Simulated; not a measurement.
# Nb_Si (−1) in a 54-atom cell of SiC (F-43m)

How does the lattice of SiC (F-43m) respond to Nb_Si at charge −1, and which states lie at the filling edge? The model is a cell of 54 host atoms with 1 Si taken out and 1 Nb put in.

Main program and level: unnamed code; plane-wave PAW DFT, r2SCAN; relaxation and single points of a defect supercell at fixed charge in a uniform background.

### Step 1. The structure

The cell holds 54 atoms: 26 Si, 27 C and 1 Nb. Cell: a = 9.242 Å, b = 9.242 Å, c = 9.242 Å, α = 60.0°, β = 60.0°, γ = 60.0°. It derives from SiC (space group F-43m). Nearest the centre at fractional (0.333, 0.667, 0.667): Nb35 at 0.00 Å, C30 at 1.89 Å, C34 at 1.89 Å, C36 at 1.89 Å, C18 at 1.89 Å, Si25 at 3.08 Å, Si23 at 3.08 Å, Si13 at 3.08 Å. The cell carries charge −1.

Coordinates:

```xyz
54
Lattice="0.0000 6.5349 6.5349 6.5349 0.0000 6.5349 6.5349 6.5349 0.0000" Properties=species:S:1:pos:R:3 pbc="T T T"
Si    0.0000    0.0000    0.0000
C     1.0891    1.0891    1.0891
Si    2.1783    2.1783    0.0000
C     3.2674    3.2674    1.0891
Si    4.3566    4.3566    0.0000
C     5.4457    5.4457    1.0891
Si    2.1783    0.0000    2.1783
C     3.2674    1.0891    3.2674
Si    4.3566    2.1783    2.1783
C     5.4457    3.2674    3.2674
Si    6.5349    4.3566    2.1783
C     7.6240    5.4457    3.2674
Si    4.3566    0.0000    4.3566
C     5.4457    1.0891    5.4457
Si    6.5349    2.1783    4.3566
C     7.6240    3.2674    5.4457
Si    8.7132    4.3566    4.3566
C     9.8023    5.4457    5.4457
Si    0.0000    2.1783    2.1783
C     1.0891    3.2674    3.2674
Si    2.1783    4.3566    2.1783
C     3.2674    5.4457    3.2674
Si    4.3566    6.5349    2.1783
C     5.4457    7.6240    3.2674
Si    2.1783    2.1783    4.3566
C     3.2674    3.2674    5.4457
Si    4.3566    4.3566    4.3566
C     5.4457    5.4457    5.4457
Si    6.5349    6.5349    4.3566
C     7.6240    7.6240    5.4457
Si    4.3566    2.1783    6.5349
C     5.4457    3.2674    7.6240
Si    6.5349    4.3566    6.5349
C     7.6240    5.4457    7.6240
Nb    8.7132    6.5349    6.5349
C     9.8023    7.6240    7.6240
Si    0.0000    4.3566    4.3566
C     1.0891    5.4457    5.4457
Si    2.1783    6.5349    4.3566
C     3.2674    7.6240    5.4457
Si    4.3566    8.7132    4.3566
C     5.4457    9.8023    5.4457
Si    2.1783    4.3566    6.5349
C     3.2674    5.4457    7.6240
Si    4.3566    6.5349    6.5349
C     5.4457    7.6240    7.6240
Si    6.5349    8.7132    6.5349
C     7.6240    9.8023    7.6240
Si    4.3566    4.3566    8.7132
C     5.4457    5.4457    9.8023
Si    6.5349    6.5349    8.7132
C     7.6240    7.6240    9.8023
Si    8.7132    8.7132    8.7132
C     9.8023    9.8023    9.8023
```

The host's dielectric constants go in as inputs: 7.06 for the electrons alone, 10.43 with the ions, computed on the host (DFPT, PBEsol, on the r2SCAN cell), and a cell off the functional's own equilibrium shifts the ionic part.

The cell's shortest repeat is 9.2 Å.

### Step 2. Relaxation, r2SCAN

Each atom starts 0.05 Å or so off its site in a random direction: a symmetric start keeps its symmetry, and would miss off-centre moves and Jahn–Teller distortions. Forces are taken on a 2×2×2 shifted mesh. The cell holds 1 electron more than the neutral one, with a uniform background that keeps it neutral on the whole.

Contents of qm1.relax/input.yaml:

```yaml
crystal:
  lattice:
    - [0.0, 2.17829624, 2.17829624]
    - [2.17829624, 0.0, 2.17829624]
    - [2.17829624, 2.17829624, 0.0]
  atoms:
    - { symbol: Si, position: [0.0, 0.0, 0.0] }
    - { symbol: C, position: [0.25, 0.25, 0.25] }
  supercell: [3, 3, 3]
  defects: [{ substitution: { at: 34, symbol: Nb } }]
total_charge: -1
basis:
  ecutwfc: 500
  xc_grid: 2
hamiltonian:
  xc: r2scan
  pseudopotentials: { kind: paw, paw: { folder: soft_1 } }
kpoints:
  mp_grid: { grid: [2, 2, 2], shift: [0.5, 0.5, 0.5] }
scf:
  occupations: { method: fixed }
  max_iter: 80
output:
  forces: true
  charged_corrections: { epsilon: 7.06, static_epsilon: 10.43 }
relax:
  f_tol: 0.02
  max_steps: 80
  random_displacement: { amplitude: 0.05, seed: 212 }
checkpoint:
  write: "../qm1.relax.run"
  compress: false
  write_wavefunctions: true
  write_every: 100000
```

On the command line:

```
dft run input.yaml --threads 4 --pin off --max-ram 7536MiB --backend cpu --events-out ev --progress --plain --runs-dir out
```

Numbers of over 12 decimals in the logs are rounded to 6 here.

The log of the run:

```text
[... repeated set-up lines and file paths are left out, and long positions are rounded to six places ...]
Engine: dft, aarch64-unknown-linux-gnu
Pseudopotentials: kind: paw
Pseudopotential: Si, paw, valence charge 4, recommended cutoff 500 eV (meta_gga), soft_1/Si.paw
Pseudopotential: C, paw, valence charge 4, recommended cutoff 500 eV (meta_gga), soft_1/C.paw
Pseudopotential: Nb, paw, valence charge 13, recommended cutoff 500 eV (meta_gga), soft_1/Nb.paw
Functional definition: r2SCAN
  parameter k0 = 0.174
  parameter k1 = 0.065
  parameter a1 = 4.9479
  exchange = r2scan_x(k0 = k0, k1 = k1, a1 = a1)
  correlation = r2scan_c
Crystal: 54 atoms, lattice volume = 558.142 Å³
Basis set: ecut = 500 eV, 14163 PW (Γ), exchange–correlation on 144×144×144 points (8 copies of the dense FFT grid, shifted against one another)
Bands: 167, of which v1, the nominal top of the filled ones, is band 113 counted from 1 (112 counted from 0)
Symmetry: 1 space group operations
k-points: 4 of 8 (time reversal used)
Non-local potential: Si, projectors of the file, l = 0: 2, l = 1: 2, l = 2: 1
Non-local potential: C, projectors of the file, l = 0: 2, l = 1: 2, l = 2: 1
Non-local potential: Nb, projectors of the file, l = 0: 3, l = 1: 2, l = 2: 2, l = 3: 1
PAW form: soft (Blöchl's): semilocal exchange-correlation on the pseudo side does not see the compensation charge
PAW frozen core: Si, regenerated for the run's functional (the file was generated under x = pbe(κ = 0.804, μ = 0.219515), c = pbe(β = 0.066725))
PAW frozen core: C, regenerated for the run's functional (the file was generated under x = pbe(κ = 0.804, μ = 0.219515), c = pbe(β = 0.066725))
PAW frozen core: Nb, regenerated for the run's functional (the file was generated under x = pbe(κ = 0.804, μ = 0.219515), c = pbe(β = 0.066725))
PAW one-centre angular grid: Si, 302 points (default); XC on 160 Gauss nodes
PAW one-centre angular grid: C, 302 points (default); XC on 219 of its mesh's 2255 points in the sphere
PAW one-centre angular grid: Nb, 590 points (default); XC on 160 Gauss nodes
Initial density: superposition of atomic densities (chi_scale 0.1, normalization cell, long waves kept (reshape's long-wave potential 0.13 eV rms))
Initial wavefunctions: pseudopotential atomic-orbital guess
Functional: x = r2scan, c = r2scan; τ floored in thin density (d = 2e-4 eV/Å³)
SCF iter   1: F=—  HF=-28001.365813 eV  |F-HF|=—  |Δ(HF+E_count)|=         —  Δρ=1.33e-1  dr2=1.21e2  dr2_τ=1.43e1  ethr=3.10e-3  ⟨swp⟩=5.0  Hψ=2321  notcnv=0  defer=208
preconditioner: auto → Resta (q_TF=auto, 2.347 Å⁻¹)  ε∞=4.0  [insulator: Δε(μ)=0.103 eV  Ē_g=13.342 eV  n_scr=112 (ndim 8)  ℏωp=23.2 eV  f_vac=0.000  ε∞_Penn≈4.0]
SCF iter   2: F=—  HF=-27971.488996 eV  |F-HF|=—  |Δ(HF+E_count)|=    2.99e1  Δρ=4.91e-2  dr2=1.27e1  dr2_τ=1.43e0  ethr=3.10e-3  ⟨swp⟩=3.8  Hψ=1581  notcnv=0  defer=200
SCF iter   3: F=—  HF=-27971.975910 eV  |F-HF|=—  |Δ(HF+E_count)|=   4.87e-1  Δρ=1.85e-2  dr2=1.27e0  dr2_τ=5.98e-2  ethr=3.10e-3  ⟨swp⟩=2.8  Hψ=1060  notcnv=0  defer=201
SCF iter   4: F=—  HF=-27972.310548 eV  |F-HF|=—  |Δ(HF+E_count)|=   3.35e-1  Δρ=6.09e-3  dr2=5.76e-1  dr2_τ=5.95e-2  ethr=5.62e-4  ⟨swp⟩=4.0  Hψ=950  notcnv=0  defer=208
SCF iter   5: F=—  HF=-27972.228087 eV  |F-HF|=—  |Δ(HF+E_count)|=   8.25e-2  Δρ=1.22e-3  dr2=7.47e-3  dr2_τ=1.01e-3  ethr=2.55e-4  ⟨swp⟩=3.8  Hψ=1007  notcnv=0  defer=208
SCF iter   6: F=—  HF=-27972.229178 eV  |F-HF|=—  |Δ(HF+E_count)|=   1.09e-3  Δρ=3.41e-4  dr2=6.41e-4  dr2_τ=7.08e-5  ethr=3.31e-6  ⟨swp⟩=3.0  Hψ=935  notcnv=0  defer=208
SCF iter   7: F=—  HF=-27972.229386 eV  |F-HF|=—  |Δ(HF+E_count)|=   2.08e-4  Δρ=9.04e-5  dr2=4.26e-5  dr2_τ=4.06e-6  ethr=2.83e-7  ⟨swp⟩=2.0  Hψ=870  notcnv=0  defer=208
SCF iter   8: F=-27972.229392 eV  HF=-27972.229392 eV  |F-HF|=5.20e-7  |Δ(HF+E_count)|=   6.41e-6  Δρ=2.33e-5  dr2=2.98e-6  dr2_τ=2.66e-7  ethr=4.42e-9  ⟨swp⟩=5.0  Hψ=2280  notcnv=0
SCF 1 converged in 8 iterations: F = -27972.229392 eV  dr2 = 2.98e-6
  greatest PAW one-centre occupation: 1.001 electrons in one spin orbital (limit 2), on the Nb atom at site 34 (counted from 0), in its partial waves of l = 0
relax step   1: F+E_penalty+E_count = -27972.22939185 eV  Δ(F+E_penalty+E_count) = +0.000e0 eV  max|allowed force component| = 4.017e0 eV/Å  Δτ_max = 0.0000 Å  (8 SCF iters, dr2 threshold 1.00e-5 eV, accepted)
[... the SCF cycles and remarks between the steps are left out from here to the last step ...]
relax step   2: F+E_penalty+E_count = -27974.76533659 eV  Δ(F+E_penalty+E_count) = -2.536e0 eV  max|allowed force component| = 1.091e0 eV/Å  Δτ_max = 0.1412 Å  (6 SCF iters, dr2 threshold 1.00e-4 eV, accepted)
relax step   3: F+E_penalty+E_count = -27975.23616085 eV  Δ(F+E_penalty+E_count) = -4.708e-1 eV  max|allowed force component| = 2.193e-1 eV/Å  Δτ_max = 0.0548 Å  (7 SCF iters, dr2 threshold 7.44e-5 eV, accepted)
relax step   4: F+E_penalty+E_count = -27975.22322937 eV  Δ(F+E_penalty+E_count) = +1.293e-2 eV  max|allowed force component| = 4.789e-1 eV/Å  Δτ_max = 0.0746 Å  (6 SCF iters, dr2 threshold 3.01e-6 eV, rejected (line search))
relax step   5: F+E_penalty+E_count = -27975.24076467 eV  Δ(F+E_penalty+E_count) = -4.604e-3 eV  max|allowed force component| = 2.941e-2 eV/Å  Δτ_max = 0.0221 Å  (7 SCF iters, accepted)
SCF iter   1: F=—  HF=-27975.240559 eV  |F-HF|=—  |Δ(HF+E_count)|=         —  Δρ=1.92e-4  dr2=1.23e-4  dr2_τ=1.17e-3  ethr=5.76e-7  ⟨swp⟩=5.0  Hψ=1343  notcnv=0  defer=208
SCF iter   2: F=—  HF=-27975.241102 eV  |F-HF|=—  |Δ(HF+E_count)|=   5.43e-4  Δρ=1.14e-4  dr2=3.64e-5  dr2_τ=3.20e-6  ethr=5.44e-8  ⟨swp⟩=2.0  Hψ=1152  notcnv=0  defer=203
SCF iter   3: F=—  HF=-27975.240862 eV  |F-HF|=—  |Δ(HF+E_count)|=   2.40e-4  Δρ=3.69e-5  dr2=1.84e-5  dr2_τ=1.99e-6  ethr=1.61e-8  ⟨swp⟩=2.0  Hψ=932  notcnv=0  defer=188
SCF iter   4: F=—  HF=-27975.240860 eV  |F-HF|=—  |Δ(HF+E_count)|=   1.69e-6  Δρ=1.03e-5  dr2=1.21e-6  dr2_τ=1.35e-7  ethr=8.13e-9  ⟨swp⟩=2.0  Hψ=928  notcnv=0  defer=188
SCF iter   5: F=-27975.240860 eV  HF=-27975.240860 eV  |F-HF|=2.51e-8  |Δ(HF+E_count)|=   4.62e-8  Δρ=3.50e-6  dr2=5.09e-8  dr2_τ=3.40e-9  ethr=4.42e-11  ⟨swp⟩=4.0  Hψ=2309  notcnv=0
SCF 6 converged in 5 iterations: F = -27975.240860 eV  dr2 = 5.09e-8
relax step   6: F+E_penalty+E_count = -27975.24085994 eV  Δ(F+E_penalty+E_count) = -9.527e-5 eV  max|allowed force component| = 5.098e-3 eV/Å  Δτ_max = 0.0040 Å  (5 SCF iters, accepted)
NSCF: frozen V_eff on 4 k-points
the band table was solved once a step of the walk had ended and its energy, with any forces and stress, was formed, with the checks that follow a solve (3844 applications of the Hamiltonian). They found nothing against the state; [...]
iter 1 solved again at ethr=2.25e-11 eV; its pass at ethr=3.10e-3 eV (dr2=5.09e-8 eV) is discarded
SCF iter   1: F=—  HF=-27975.240860 eV  |F-HF|=—  |Δ(HF+E_count)|=         —  Δρ=3.50e-6  dr2=5.09e-8  dr2_τ=3.40e-9  ethr=2.25e-11  ⟨swp⟩=1.0  Hψ=1868  notcnv=0
SCF iter   2: F=-27975.240860 eV  HF=-27975.240860 eV  |F-HF|=1.08e-8  |Δ(HF+E_count)|=   2.08e-8  Δρ=2.15e-6  dr2=2.01e-8  dr2_τ=9.10e-10  ethr=2.25e-11  ⟨swp⟩=3.2  Hψ=1589  notcnv=0
SCF 7 converged in 2 iterations: F = -27975.240860 eV  dr2 = 2.01e-8
NSCF: frozen V_eff on 4 k-points
the band table was solved once a step of the walk had ended and its energy, with any forces and stress, was formed, with the checks that follow a solve (2500 applications of the Hamiltonian). They found nothing against the state; [...]
SCF converged after 2 iterations
Free energy (F): -27975.240860 eV
Harris-Foulkes:  -27975.240860 eV  (|F-HF|=1.08e-8)
Internal energy: -27975.240860 eV  (E = F + TS)
E sigma→0 (E₀):  -27975.240860 eV
Fermi energy:    11.998218 eV
--- Per-component energies (eV) ---
  E_band       = 568.439818
  E_kinetic    = 3973.850315
  E_local      = -3738.593128  (includes V_loc(G=0)·N_el)
  E_nonlocal   = 1266.488610
  E_hartree    = 1325.831102
  E_xc         = -2859.705122
  E_vxc        = -3372.193596  (∫ρ·V_xc dr)
  E_paw        = -19320.941793  (= ΣΔE_a)
  E_vpaw       = -373.797370  (= ΣTr[D̂ρ^β])
  E_aug_tail   = 0.000402  (compensation charges beyond the density's cutoff)
  E_vtau       = 161.023127  (kinetic-family band-sum trace: ∫τ·v_τ [+ j·A + Jᵃ·Aᵃ] dr)
  E_ewald      = -8619.322660
  E_core_change = -2.848586  (= ΣΔE_core)
  E_smearing   = -0.000000  (= −TS)
  E_closure    = -0.000000  (closes the sum)
  E_deformation_potential = -18.470012  (in the stress; not in F)
  Σ components = -27975.240860   (vs F -27975.240860, Δ=0.00e0)
--- Forces (eV/Å), atoms counted from 1 ---
  atom   1  Si    -0.00098529    -0.00041989    -0.00051395
  atom   2  C     -0.00030770     0.00090195    -0.00002771
  [... 2 atoms left out ...]
  atom   5  Si    -0.00176972     0.00185976    -0.00067229
  [... 7 atoms left out ...]
  atom  13  Si     0.00018497    -0.00265678     0.00127914
  [... 4 atoms left out ...]
  atom  18  C      0.00070587    -0.00069507    -0.00114586
  [... 4 atoms left out ...]
  atom  23  Si     0.00193494    -0.00007450    -0.00215190
  [... 6 atoms left out ...]
  atom  30  C     -0.00079800    -0.00180443    -0.00420834
  atom  31  Si     0.00001923    -0.00107550     0.00292458
  [... 2 atoms left out ...]
  atom  34  C      0.00500983     0.00258762     0.00326980
  atom  35  Nb    -0.00359658    -0.00328536    -0.00037002
  atom  36  C      0.00148079    -0.00398177     0.00259602
  [... 16 atoms left out ...]
  atom  53  Si    -0.00072305     0.00185961     0.00121074
  [... 1 atom left out ...]
  max |Σ_I F_I| component: 4.58e-3 eV/Å
--- Charged-cell corrections in eV (Makov–Payne, q = -1.000 e, ε = 10.430) ---
  F (periodic)     = -27975.240860  (uncorrected; the corrections below are reported, never added to it)
  E_corr1          = +0.242156  (monopole, q²α_M/2εL)
  F Makov-Payne    = -27974.998704  (F + E_corr1; no measured alignment; for a localised charge, not one spread in a band: unchecked)
  no potential alignment in this run, which stands beside a crystal: run the host's input off dft write-host-input, and read the two finished runs by dft place-levels (neither reads a slab, a wire or a sheet, whose cell leaves a vacuum)
--- Band table (eV) ---
  k-point 0: bands = ["-45.9580", "-21.6006", "-21.5265", "-21.4234", [... 159 left out ...] "18.3675", "18.3680", "18.6253", "18.7974"]
  k-point 1: bands = ["-45.9580", "-21.6006", "-21.5265", "-21.4234", [... 159 left out ...] "18.3000", "18.3539", "18.3947", "18.4268"]
  [... further k-points left out ...]
--- Relaxed structure (6 steps of the walk, 5 accepted, 0 SCFs on fresh bases) ---
  F+E_penalty+E_count = -27975.24085994 eV   max|allowed force component| = 5.098e-3 eV/Å
  atoms:
    - { symbol: Si, position: [-0.001034, 0.000544, 0.000322] }
    - { symbol: C, position: [0.082933, 0.083565, 0.083366] }
    [... 2 atoms left out ...]
    - { symbol: Si, position: [-0.002177, 0.002112, 0.666346] }
    [... 7 atoms left out ...]
    - { symbol: Si, position: [-0.001925, 0.666043, 0.001452] }
    [... 4 atoms left out ...]
    - { symbol: C, position: [0.065810, 0.754939, 0.755927] }
    [... 4 atoms left out ...]
    - { symbol: Si, position: [0.332255, 0.004479, 0.666800] }
    [... 6 atoms left out ...]
    - { symbol: C, position: [0.420262, 0.400596, 0.755902] }
    - { symbol: Si, position: [0.331986, 0.666637, 0.004394] }
    [... 2 atoms left out ...]
    - { symbol: C, position: [0.422169, 0.756833, 0.394863] }
    - { symbol: Nb, position: [0.338237, 0.673064, 0.663362] }
    - { symbol: C, position: [0.423719, 0.758331, 0.759530] }
    [... 16 atoms left out ...]
    - { symbol: Si, position: [0.669813, 0.666893, 0.666801] }
    [... 1 atom left out ...]
```

It took 2.8 min on 4 threads of Arm Neoverse V1, shared host; peak memory 2.9 GiB; 11 min of CPU time.

The steps of the relaxation:

```
step  energy less that of the first step (eV)  largest force component (eV/Å)
   1                                   0.0000                          4.0170
   2                                  -2.5359                          1.0912
   3                                  -3.0068                          0.2193
   4                                  -2.9938                          0.4789
   5                                  -3.0114                          0.0294
   6                                  -3.0115                          0.0051
```

Relaxation step 4 was tried and not accepted.

The atoms that moved most (Å, from the sites as typed, ahead of the random displacement, the mean shift of all atoms taken out):

```
atom      dx      dy      dz  length
 C36   0.112   0.113   0.100   0.188
 C34  -0.102  -0.102   0.080   0.165
 C18   0.067  -0.071  -0.083   0.128
 C30  -0.071   0.066  -0.082   0.127
Nb35   0.016   0.015   0.074   0.077
Si31   0.024   0.024  -0.009   0.035
Si23   0.026  -0.002   0.022   0.034
Si53  -0.002   0.026   0.022   0.034
```

The largest force component ends at 0.0051 eV/Å, within the tolerance of 0.02 eV/Å. The energy fell by 3.01 eV, counted from the randomly displaced start.

Neighbours of Nb35 at the end:

```
atom  distance (Å)
 C36         2.015
 C34         2.028
 C18         2.057
 C30         2.057
Si23         3.051
Si53         3.052
Si21         3.066
Si51         3.066
Si31         3.094
 Si5         3.094
Si47         3.095
```

[end of part 1 of 2]

[Logs are printed without paths, hosts, clocks, repeated set-up lines and the standing remarks that a program may print on its own settings, such as how far it seeks lower states.]

[Hosts, paths, dates, database ids (printed as entryN), source tags and the programs' standing remarks are cut or masked in the printed files.]

[A defect's name tells the site on which it was built; relaxed atoms can leave that site.]

[For some hosts the program warned that the k-mesh of the response run may be too coarse for force constants and the static dielectric constant; such warnings are not shown here.]
